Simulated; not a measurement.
**Grüneisen parameters and expansion of TaC (Fm-3m)**

Aim: how the vibrations of TaC shift with volume, and the expansion that follows.

Main program and level: unnamed code; DFT PBEsol, scalar-relativistic, plane waves, PAW.

Report form: the programs' logs are mostly left out.

The database entry behind the starting cell differs from later determinations by our own check (0.1 to 0.3 % short, probably kX units), so it need not match the best structure at ambient conditions.

## (1) The structure

The structure is cubic, space group Fm-3m (No. 225). The conventional cell has a = 4.446 Å, b = 4.446 Å, c = 4.446 Å, α = 90.00°, β = 90.00°, γ = 90.00°. Ta has 6 C at 2.22 Å nearest. C has 6 Ta at 2.22 Å nearest. Farther neighbours are not listed.

## (2) Probe on a coarse mesh

A cheap single point shows whether the cell is a metal or an insulator and how far it is from rest; that sets the k-mesh and the occupations of what follows.

File input.yaml:

```yaml
crystal:
  lattice:
    - [0.0, 2.223, 2.223]
    - [2.223, 0.0, 2.223]
    - [2.223, 2.223, 0.0]
  atoms:
    - { symbol: Ta, position: [0.0, 0.0, 0.0] }
    - { symbol: C, position: [0.5, 0.5, 0.5] }
kpoints:
  mp_grid: { grid: [8, 8, 8] }
hamiltonian:
  xc: pbesol
scf:
  occupations: { method: gaussian, width: 0.1 }
output:
  forces: true
  stress: true
  eigenvalues: true
```

Launch:

```console
> dft run input.yaml --threads 4 --pin off --max-ram 8192MiB --backend cpu --events-out ev --progress --plain --runs-dir out
```

Elapsed: 0.96 s, on 4 threads of Arm Neoverse V1, shared host; peak memory 0.27 GiB; 1.6 s of CPU time.

This step gave:

```
pressure          : -1.393 GPa
volume per atom   : 10.99 Å³
gap on the k-mesh : 0 eV
```

The start is under -1.4 GPa at this level and looks like a metal on this mesh.

## (3) Relaxation

The vibrations must be taken about the equilibrium of this functional, not about the starting cell, so the structure is relaxed.

input.yaml, the sections that differ from step 2:

```yaml
kpoints:
  mp_grid: { grid: [16, 16, 16] }
output:
  forces: true
  stress: true
  eigenvalues: true
  write_density: true
  write_potential: true
  elf: true
  volumetric_format: npy
relax:
  adjacent_minimum: "off"
  f_tol: 0.005
  max_steps: 80
  cell: { stress_tol: 0.05 }
# crystal, hamiltonian, scf: as in step 2
```

It took 3.7 s on 4 threads; peak memory 0.35 GiB; 13 s of CPU time.

Step by step:

| step | energy less that of the first step (eV) | largest force component (eV/Å) | pressure (GPa) | volume (Å³) |
| --- | --- | --- | --- | --- |
| 1 | 0.0000 | 0.0000 | -1.47 | 21.97 |
| 2 | -0.0006 | 0.0000 | 0.87 | 21.82 |
| 3 | -0.0006 | 0.0000 | -0.01 | 21.88 |
| 4* | -0.0004 | 0.0000 | -0.02 | 21.88 |

Relaxation steps marked * repeat the geometry before them on a plane-wave basis chosen anew for their cell, so energy and pressure can jump there.

The run keeps the 48 symmetry operations that it works with, so distortions that break them were not tested.

| conventional cell, symmetrised | before | after | change |
| --- | --- | --- | --- |
| a (Å) | 4.446 | 4.440 | -0.1 % |
| b (Å) | 4.446 | 4.440 | -0.1 % |
| c (Å) | 4.446 | 4.440 | -0.1 % |
| volume (Å³/atom) | 10.99 | 10.94 | -0.4 % |

Final coordinates:

```cif
data_structure
_symmetry_space_group_name_H-M 'P 1'
_symmetry_Int_Tables_number 1
_cell_length_a 3.1394
_cell_length_b 3.1394
_cell_length_c 3.1394
_cell_angle_alpha 60.000
_cell_angle_beta 60.000
_cell_angle_gamma 60.000
_cell_volume 21.88
loop_
_atom_site_label
_atom_site_type_symbol
_atom_site_fract_x
_atom_site_fract_y
_atom_site_fract_z
_atom_site_occupancy
Ta1 Ta 0.00000 0.00000 0.00000 1
C2 C 0.50000 0.50000 0.50000 1
```

Numbers from this step:

```yaml
pressure: -0.01642 GPa
volume_per_atom: 10.94 Å³
```

ELF in the ac plane of the conventional cell at fractional y = 0.000, with atoms of Ta and C within 0.2 Å of it. It is the smooth field of the valence electrons, not physical close to the nuclei.

Ten even steps from '0' (0.12) to '9' (0.76), each cell a mean:
```
38727942794385
88316999983168
42014677753113
33321122212334
99730377521589
68932886852797
06934830672792
27943853872794
99831688831699
77531134201467
22123343332112
75215899973037
68527976893288
06727920693483
```
Columns run along a (4.4 Å), rows up along c (4.4 Å), edges of the conventional cell, whose origin can differ from the input's. Atoms in or near the plane, at fractional coordinates: Ta at (0.00, 0.00), Ta at (0.50, 0.50), C at (0.50, 0.00), C at (0.00, 0.50).

Electrostatic potential energy in the ac plane of the conventional cell at fractional y = 0.000, with atoms of Ta and C within 0.2 Å of it. With pseudopotentials it is smooth inside the atoms' cores, unlike the true potential.

Values in eV, 14 rows by 14 columns, each cell a mean:
```
-61 -43 -14   7  14  -4 -41 -52 -23   9  13  -2 -28 -55
-32 -20  -3  12  17  12  -4  -9   5  16  16   6 -11 -28
 -4   1  10  17  19  17  14  13  15  18  18  14   6  -2
 12  14  17  18  17  12   7   5   9  15  18  18  16  13
  7  13  18  17  10  -3 -14 -17  -9   4  15  18  16   9
-32  -9  13  14   1 -20 -43 -49 -32  -9   9  15   5 -23
-63 -32   7  12  -4 -32 -61 -65 -49 -17   5  13  -9 -52
-52 -23   9  13  -2 -28 -55 -61 -43 -14   7  14  -4 -41
 -9   5  16  16   6 -11 -28 -32 -20  -3  12  17  12  -4
 13  15  18  18  14   6  -2  -4   1  10  17  19  17  14
  5   9  15  18  18  16  13  12  14  17  18  17  12   7
-17  -9   4  15  18  16   9   7  13  18  17  10  -3 -14
-49 -32  -9   9  15   5 -23 -32  -9  13  14   1 -20 -43
-65 -49 -17   5  13  -9 -52 -63 -32   7  12  -4 -32 -61
```
Columns run along a (4.4 Å; values clipped at the 3rd and 97th percentile), rows up along c (4.4 Å), edges of the conventional cell, whose origin can differ from the input's. Atoms in or near the plane, at fractional coordinates: Ta at (0.00, 0.00), Ta at (0.50, 0.50), C at (0.50, 0.00), C at (0.00, 0.50).

Valence density in the ac plane of the conventional cell at fractional y = 0.000, with atoms of Ta and C within 0.2 Å of it. It is the smooth field of the valence electrons, not physical close to the nuclei.

Ten even steps from '_' (0.3 e/Å³) to '@' (4.4 e/Å³), each cell a mean:
```
@@@@==____::----::..__::##@@
%%++..____..::::..______--##
::..__________..__________::
______________..____________
....______..==++--________..
--::..__..++@@@@%%--____..::
----..__::%%@@%%@@++....::--
--::..__::##@@@@@@==____::--
::..______--##%%++..____..::
..__________::::..__________
..__________________________
++--________......______..==
@@%%--____..::--::..__..++@@
%%@@++....::------..__::%%@@
```
Columns run along a (4.4 Å), rows up along c (4.4 Å), edges of the conventional cell, whose origin can differ from the input's. Atoms in or near the plane, at fractional coordinates: Ta at (0.00, 0.00), Ta at (0.50, 0.50), C at (0.50, 0.00), C at (0.00, 0.50).

The relaxation ends with a pressure of -0.02 GPa.

## (4) Relaxing to small residual forces and stress

The relaxation is repeated with tighter thresholds on force and stress, since phonons are sensitive to what is left; a change of mesh or smearing in the input moves the cell too.

File input.yaml:

```yaml
crystal:
  lattice:
    - [0.0, 2.2198558545, 2.2198558545]
    - [2.2198558545, 0.0, 2.2198558545]
    - [2.2198558545, 2.2198558545, 0.0]
  atoms:
    - { symbol: Ta, position: [0.0, 0.0, 0.0] }
    - { symbol: C, position: [0.5, 0.5, 0.5] }
kpoints:
  mp_grid: { grid: [16, 16, 16] }
hamiltonian:
  xc: pbesol
scf:
  occupations: { method: methfessel_paxton, width: 0.15 }
output:
  forces: true
  stress: true
  eigenvalues: true
relax:
  adjacent_minimum: "off"
  f_tol: 0.001
  max_steps: 60
  cell: { stress_tol: 0.01 }
```

Elapsed: 3.1 s, on 4 threads; peak memory 0.35 GiB.

Little changed from the start: no atom moved by 0.005 Å and no cell edge by 0.1 %.

Numbers from this step:

| Item | Value |
| --- | --- |
| pressure | 3.71e-4 GPa |

The residual pressure is 3.7e-4 GPa, small enough for phonons.

## (5) Phonons, V/V0 1

The same q-mesh and k-mesh are kept at every volume, so that much of their error can cancel in the differences.

File input.yaml:

```yaml
crystal:
  lattice:
    - [0.0, 2.2198013274, 2.2198013274]
    - [2.2198013274, 0.0, 2.2198013274]
    - [2.2198013274, 2.2198013274, 0.0]
  atoms:
    - { symbol: Ta, position: [0.0, 0.0, 0.0] }
    - { symbol: C, position: [0.5, 0.5, 0.5] }
kpoints:
  mp_grid: { grid: [16, 16, 16] }
hamiltonian:
  xc: pbesol
scf:
  occupations: { method: methfessel_paxton, width: 0.15 }
output:
  eigenvalues: true
phonons:
  method: dfpt
  qmesh: [4, 4, 4]
  temperatures: { t_max: 1000, t_step: 50 }
  qpath:
    path:
      - [[0.0, 0.0, 0.0], [0.5, 0.0, 0.5], [0.625, 0.25, 0.625]]
      - [[0.375, 0.375, 0.75], [0.0, 0.0, 0.0], [0.5, 0.5, 0.5], [0.5, 0.25, 0.75], [0.5, 0.0, 0.5]]
    npoints: 10
```

Elapsed: 3.9 min, on 4 threads; peak memory 3.1 GiB; 15 min of CPU time.

This step gave:

| Item | Value |
| --- | --- |
| Γ frequencies | 0, 0, 0, 565.4, 565.4, 565.4 cm⁻¹ (negative: imaginary) |
| lowest frequency on the path | 0 cm⁻¹ |
| zero-point energy | 0.1425 eV/cell |
| point group | m-3m |
| highest frequency | 697 cm⁻¹ |
| Debye temperature from the second moment | 843 K |

No LO-TO term. The phonon branches at the labelled points (cm⁻¹):

| point | branch 1 | branch 2 | branch 3 | branch 4 | branch 5 | branch 6 |
| --- | --- | --- | --- | --- | --- | --- |
| Γ | 0 | 0 | 0 | 565 | 565 | 565 |
| halfway | 118 | 118 | 154 | 579 | 579 | 669 |
| X | 154 | 154 | 177 | 601 | 601 | 637 |
| halfway | 152 | 162 | 175 | 609 | 611 | 627 |
| U | 141 | 168 | 168 | 604 | 624 | 636 |
| jump to K | 141 | 168 | 168 | 604 | 624 | 636 |
| halfway | 107 | 130 | 158 | 580 | 620 | 669 |
| Γ | 0 | 0 | 0 | 565 | 565 | 565 |
| halfway | 109 | 109 | 168 | 603 | 603 | 651 |
| L | 99 | 99 | 152 | 638 | 638 | 697 |
| halfway | 122 | 139 | 166 | 620 | 625 | 663 |
| W | 140 | 167 | 167 | 606 | 606 | 641 |
| halfway | 151 | 165 | 172 | 608 | 619 | 622 |
| X | 154 | 154 | 177 | 601 | 601 | 637 |

The phonon density of states has structure finer than the step of the table below, so its rows give means over 25 cm⁻¹, whole bins alone (the curve runs from 5 to 695 cm⁻¹). Peaks (cm⁻¹: height): 165.0: 0.0758, 605.0: 0.0420.

Tetrahedra on 24 24 24, mean over bins of 10 cm⁻¹. Table of phonon density of states by wavenumber; means over each step:

wavenumber (cm⁻¹), phonon density of states (1/cm⁻¹/cell) and a bar:
```
       25     0.0001 
       50     0.0007 
       75     0.0020 #
      100     0.0150 ###########
      125     0.0318 #######################
      150     0.0422 ##############################
      175     0.0282 ####################
      200     0.0000 
      225     0.0000 
      250     0.0000 
      275     0.0000 
      300     0.0000 
      325     0.0000 
      350     0.0000 
      375     0.0000 
      400     0.0000 
      425     0.0000 
      450     0.0000 
      475     0.0000 
      500     0.0000 
      525     0.0000 
      550     0.0002 
      575     0.0103 #######
      600     0.0331 ########################
      625     0.0391 ############################
      650     0.0207 ###############
      675     0.0153 ###########
```

Harmonic. Thermo, by row:

| T (K) | F_vib (meV/atom) | S (J/mol-atom/K) | C_V (J/mol-atom/K) |
| --- | --- | --- | --- |
| 0 | 71.27 | 0 | 0 |
| 50 | 71.11 | 1.332 | 3.847 |
| 100 | 69.27 | 5.861 | 9.048 |
| 150 | 65.11 | 10.08 | 11.83 |
| 200 | 58.9 | 13.83 | 14.32 |
| 250 | 50.84 | 17.26 | 16.47 |
| 300 | 41.06 | 20.42 | 18.19 |
| 350 | 29.71 | 23.33 | 19.51 |
| 400 | 16.92 | 26 | 20.52 |
| 450 | 2.8 | 28.47 | 21.29 |
| 500 | -12.55 | 30.74 | 21.88 |
| 550 | -29.03 | 32.85 | 22.35 |
| 600 | -46.57 | 34.81 | 22.72 |
| 650 | -65.09 | 36.64 | 23.02 |
| 700 | -84.53 | 38.36 | 23.27 |
| 750 | -104.8 | 39.97 | 23.47 |
| 800 | -125.9 | 41.49 | 23.64 |
| 850 | -147.8 | 42.93 | 23.78 |
| 900 | -170.4 | 44.29 | 23.9 |
| 950 | -193.7 | 45.59 | 24 |
| 1000 | -217.7 | 46.82 | 24.09 |

Phonopy on the run's constants, 21x21x21 mesh, Gaussian sigma 5.3 cm⁻¹. Table of modes by wavenumber; read off at these points; values in 1/cm⁻¹/cell:

| wavenumber (cm⁻¹) | C | Ta |
| --- | --- | --- |
| 0.0 | 0 | 2.0e-5 |
| 20.0 | 4.7e-6 | 8.2e-5 |
| 40.0 | 1.8e-5 | 3.3e-4 |
| 60.0 | 5.1e-5 | 8.3e-4 |
| 80.0 | 1.1e-4 | 0.00221 |
| 100.0 | 2.1e-4 | 0.0122 |
| 120.0 | 3.0e-4 | 0.0313 |
| 140.0 | 3.3e-4 | 0.0322 |
| 160.0 | 5.3e-4 | 0.0571 |
| 166.3 | 5.6e-4 | 0.0619 |
| 180.0 | 6.6e-5 | 0.00712 |
| 200.0 | 0 | 0 |
| 220.0 | 0 | 0 |
| 240.0 | 0 | 0 |
| 260.0 | 0 | 0 |
| 280.0 | 0 | 0 |
| 300.0 | 0 | 0 |
| 320.0 | 0 | 0 |
| 340.0 | 0 | 0 |
| 360.0 | 0 | 0 |
| 380.0 | 0 | 0 |
| 400.0 | 0 | 0 |
| 420.0 | 0 | 0 |
| 440.0 | 0 | 0 |
| 460.0 | 0 | 0 |
| 480.0 | 0 | 0 |
| 500.0 | 0 | 0 |
| 520.0 | 0 | 0 |
| 540.0 | 0 | 0 |
| 560.0 | 5.1e-4 | 3.7e-5 |
| 580.0 | 0.0142 | 5.7e-4 |
| 600.0 | 0.0331 | 6.0e-4 |
| 620.0 | 0.0406 | 3.3e-4 |
| 625.5 | 0.0422 | 2.4e-4 |
| 640.0 | 0.0247 | 7.7e-5 |
| 660.0 | 0.0195 | 4.6e-5 |
| 667.2 | 0.0227 | 3.0e-5 |
| 680.0 | 0.0114 | 1.2e-5 |
| 700.0 | 5.6e-4 | 0 |
| 720.0 | 0 | 0 |

No LO-TO term. Modes at Γ, with each element's share of the kinetic energy:

| mode | frequency (cm⁻¹) | symmetry | Ta % | C % |
| --- | --- | --- | --- | --- |
| 1 | 0.0 | T1u | 94 | 6 |
| 2 | 0.0 | T1u | 94 | 6 |
| 3 | 0.0 | T1u | 94 | 6 |
| 4 | 565.4 | T1u | 6 | 94 |
| 5 | 565.4 | T1u | 6 | 94 |
| 6 | 565.4 | T1u | 6 | 94 |

Displacements in mode 5 (565.4 cm⁻¹), the largest set to 1:
```
Ta1  0.00  0.01 -0.07
C2   0.00 -0.13  1.00
```

No mode is imaginary beyond numerical noise at the solved wavevectors.

## (6) A cell at another volume, V/V0 1.015

Symmetry fixes every atom, so a single point at the scaled cell gives the energy and pressure of this member.

input.yaml, the sections that differ from step 5:

```yaml
crystal:
  lattice:
    - [0.0, 2.2308452968, 2.2308452968]
    - [2.2308452968, 0.0, 2.2308452968]
    - [2.2308452968, 2.2308452968, 0.0]
  atoms:
    - { symbol: Ta, position: [0.0, 0.0, 0.0] }
    - { symbol: C, position: [0.5, 0.5, 0.5] }
output:
  forces: true
  stress: true
  eigenvalues: true
# kpoints, hamiltonian, scf: as in step 5
# phonons: removed
```

The job ended after 0.85 s (4 threads; peak memory 0.33 GiB; 2.6 s of CPU time).

Numbers from this step:

| Quantity | Value |
| --- | --- |
| pressure | -4.975 GPa |
| volume per atom | 11.10 Å³ |

The run ends at a pressure of -4.97 GPa.

## (7) Lattice dynamics at this volume, V/V0 1.015

input.yaml, the sections that differ from step 6:

```yaml
output:
  eigenvalues: true
phonons:
  method: dfpt
  qmesh: [4, 4, 4]
  temperatures: { t_max: 1000, t_step: 50 }
  qpath:
    path:
      - [[0.0, 0.0, 0.0], [0.5, 0.0, 0.5], [0.625, 0.25, 0.625]]
      - [[0.375, 0.375, 0.75], [0.0, 0.0, 0.0], [0.5, 0.5, 0.5], [0.5, 0.25, 0.75], [0.5, 0.0, 0.5]]
    npoints: 10
# crystal, kpoints, hamiltonian, scf: as in step 6
```

Wall time 4 min (4 threads); peak memory 3.2 GiB.

No mode is imaginary beyond numerical noise at the solved wavevectors. The highest zone-centre mode (no LO–TO term) moved by -2.9 % for a volume change of +1.5 %.

## (8) Single point at a scaled cell, V/V0 0.985

The cell differs from the one that the last finished run ended in (a 3.155 → 3.123 Å, b 3.155 → 3.123 Å, c 3.155 → 3.123 Å).

input.yaml, the sections that differ from step 7:

```yaml
crystal:
  lattice:
    - [0.0, 2.2086463585, 2.2086463585]
    - [2.2086463585, 0.0, 2.2086463585]
    - [2.2086463585, 2.2086463585, 0.0]
  atoms:
    - { symbol: Ta, position: [0.0, 0.0, 0.0] }
    - { symbol: C, position: [0.5, 0.5, 0.5] }
output:
  forces: true
  stress: true
  eigenvalues: true
# kpoints, hamiltonian, scf: as in step 7
# phonons: removed
```

Run time: 0.85 s. Hardware: 4 threads; peak memory 0.33 GiB; 2.6 s of CPU time.

The run ends at a pressure of 5.37 GPa.

## (9) Lattice dynamics at this volume, V/V0 0.985

input.yaml, the sections that differ from step 8:

```yaml
output:
  eigenvalues: true
phonons:
  method: dfpt
  qmesh: [4, 4, 4]
  temperatures: { t_max: 1000, t_step: 50 }
  qpath:
    path:
      - [[0.0, 0.0, 0.0], [0.5, 0.0, 0.5], [0.625, 0.25, 0.625]]
      - [[0.375, 0.375, 0.75], [0.0, 0.0, 0.0], [0.5, 0.5, 0.5], [0.5, 0.25, 0.75], [0.5, 0.0, 0.5]]
    npoints: 10
# crystal, kpoints, hamiltonian, scf: as in step 8
```

Run time: 3.9 min. Hardware: 4 threads; peak memory 3.1 GiB; 15 min of CPU time.

No LO-TO term. Phonon branches along the path, in cm⁻¹:

| point | branch 1 | branch 2 | branch 3 | branch 4 | branch 5 | branch 6 |
| --- | --- | --- | --- | --- | --- | --- |
| Γ | 0 | 0 | 0 | 582 | 582 | 582 |
| halfway | 119 | 119 | 160 | 595 | 595 | 684 |
| X | 156 | 156 | 182 | 617 | 617 | 652 |
| halfway | 155 | 166 | 179 | 624 | 626 | 641 |
| U | 145 | 172 | 173 | 619 | 639 | 650 |
| jump to K | 145 | 172 | 173 | 619 | 639 | 650 |
| halfway | 112 | 132 | 164 | 596 | 635 | 684 |
| Γ | 0 | 0 | 0 | 582 | 582 | 582 |
| halfway | 112 | 112 | 172 | 618 | 618 | 666 |
| L | 104 | 104 | 158 | 652 | 652 | 711 |
| halfway | 127 | 143 | 171 | 635 | 640 | 678 |
| W | 146 | 171 | 171 | 621 | 621 | 655 |
| halfway | 156 | 168 | 177 | 623 | 634 | 636 |
| X | 156 | 156 | 182 | 617 | 617 | 652 |

No mode is imaginary beyond numerical noise at the solved wavevectors. The highest zone-centre mode (no LO–TO term) moved by +2.9 % for a volume change of -1.5 %.

## (10) A cell at another volume, V/V0 1.03

The cell differs from the one that the last finished run ended in (a 3.123 → 3.170 Å, b 3.123 → 3.170 Å, c 3.123 → 3.170 Å).

input.yaml, the sections that differ from step 9:

```yaml
crystal:
  lattice:
    - [0.0, 2.2417809878, 2.2417809878]
    - [2.2417809878, 0.0, 2.2417809878]
    - [2.2417809878, 2.2417809878, 0.0]
  atoms:
    - { symbol: Ta, position: [0.0, 0.0, 0.0] }
    - { symbol: C, position: [0.5, 0.5, 0.5] }
output:
  forces: true
  stress: true
  eigenvalues: true
  write_density: true
  write_potential: true
  elf: true
  volumetric_format: npy
# kpoints, hamiltonian, scf: as in step 9
# phonons: removed
```

The job ended after 1.1 s (4 threads; peak memory 0.33 GiB).

The run ends at a pressure of -9.58 GPa.

## (11) Phonons, V/V0 1.03

Phonons at this volume give one point of F(V, T); meshes stay fixed along the series.

input.yaml, the sections that differ from step 10:

```yaml
output:
  eigenvalues: true
phonons:
  method: dfpt
  qmesh: [4, 4, 4]
  temperatures: { t_max: 1000, t_step: 50 }
  qpath:
    path:
      - [[0.0, 0.0, 0.0], [0.5, 0.0, 0.5], [0.625, 0.25, 0.625]]
      - [[0.375, 0.375, 0.75], [0.0, 0.0, 0.0], [0.5, 0.5, 0.5], [0.5, 0.25, 0.75], [0.5, 0.0, 0.5]]
    npoints: 10
# crystal, kpoints, hamiltonian, scf: as in step 10
```

Run time: 4 min. Hardware: 4 threads; peak memory 3.2 GiB; 15 min of CPU time.

No LO-TO term. The phonon branches at the labelled points (cm⁻¹):

| point | branch 1 | branch 2 | branch 3 | branch 4 | branch 5 | branch 6 |
| --- | --- | --- | --- | --- | --- | --- |
| Γ | 0 | 0 | 0 | 533 | 533 | 533 |
| halfway | 115 | 115 | 143 | 548 | 548 | 640 |
| X | 148 | 148 | 168 | 571 | 571 | 608 |
| halfway | 145 | 155 | 166 | 579 | 582 | 598 |
| U | 132 | 159 | 160 | 576 | 596 | 607 |
| jump to K | 132 | 159 | 160 | 576 | 596 | 607 |
| halfway | 97 | 127 | 148 | 549 | 590 | 641 |
| Γ | 0 | 0 | 0 | 533 | 533 | 533 |
| halfway | 102 | 102 | 160 | 572 | 572 | 621 |
| L | 86 | 86 | 141 | 609 | 609 | 669 |
| halfway | 111 | 130 | 157 | 591 | 597 | 636 |
| W | 129 | 160 | 160 | 577 | 577 | 614 |
| halfway | 143 | 158 | 164 | 578 | 591 | 593 |
| X | 148 | 148 | 168 | 571 | 571 | 608 |

No mode is imaginary beyond numerical noise at the solved wavevectors. The highest zone-centre mode (no LO–TO term) moved by -5.7 % for a volume change of +3.0 %.

## (12) Single point at a scaled cell, V/V0 0.97

The cell differs from the one that the last finished run ended in (a 3.170 → 3.108 Å, b 3.170 → 3.108 Å, c 3.170 → 3.108 Å).

input.yaml, the sections that differ from step 11:

```yaml
crystal:
  lattice:
    - [0.0, 2.1973775586, 2.1973775586]
    - [2.1973775586, 0.0, 2.1973775586]
    - [2.1973775586, 2.1973775586, 0.0]
  atoms:
    - { symbol: Ta, position: [0.0, 0.0, 0.0] }
    - { symbol: C, position: [0.5, 0.5, 0.5] }
output:
  forces: true
  stress: true
  eigenvalues: true
# kpoints, hamiltonian, scf: as in step 11
# phonons: removed
```

Wall time 0.85 s (4 threads); peak memory 0.33 GiB; 2.6 s of CPU time.

The run ends at a pressure of 11.19 GPa.

(Continued in part 2 of 2.)

[Logs are printed without paths, hosts, clocks, repeated set-up lines and the standing remarks that a program may print on its own settings, such as how far it seeks lower states.]

[Hosts, paths, dates, database ids (printed as entryN), source tags and the programs' standing remarks are cut or masked in the printed files.]

[A step with changed settings may run another functional than the one named; its input shows which.]

[Of the runs on displaced cells, only some may be shown.]
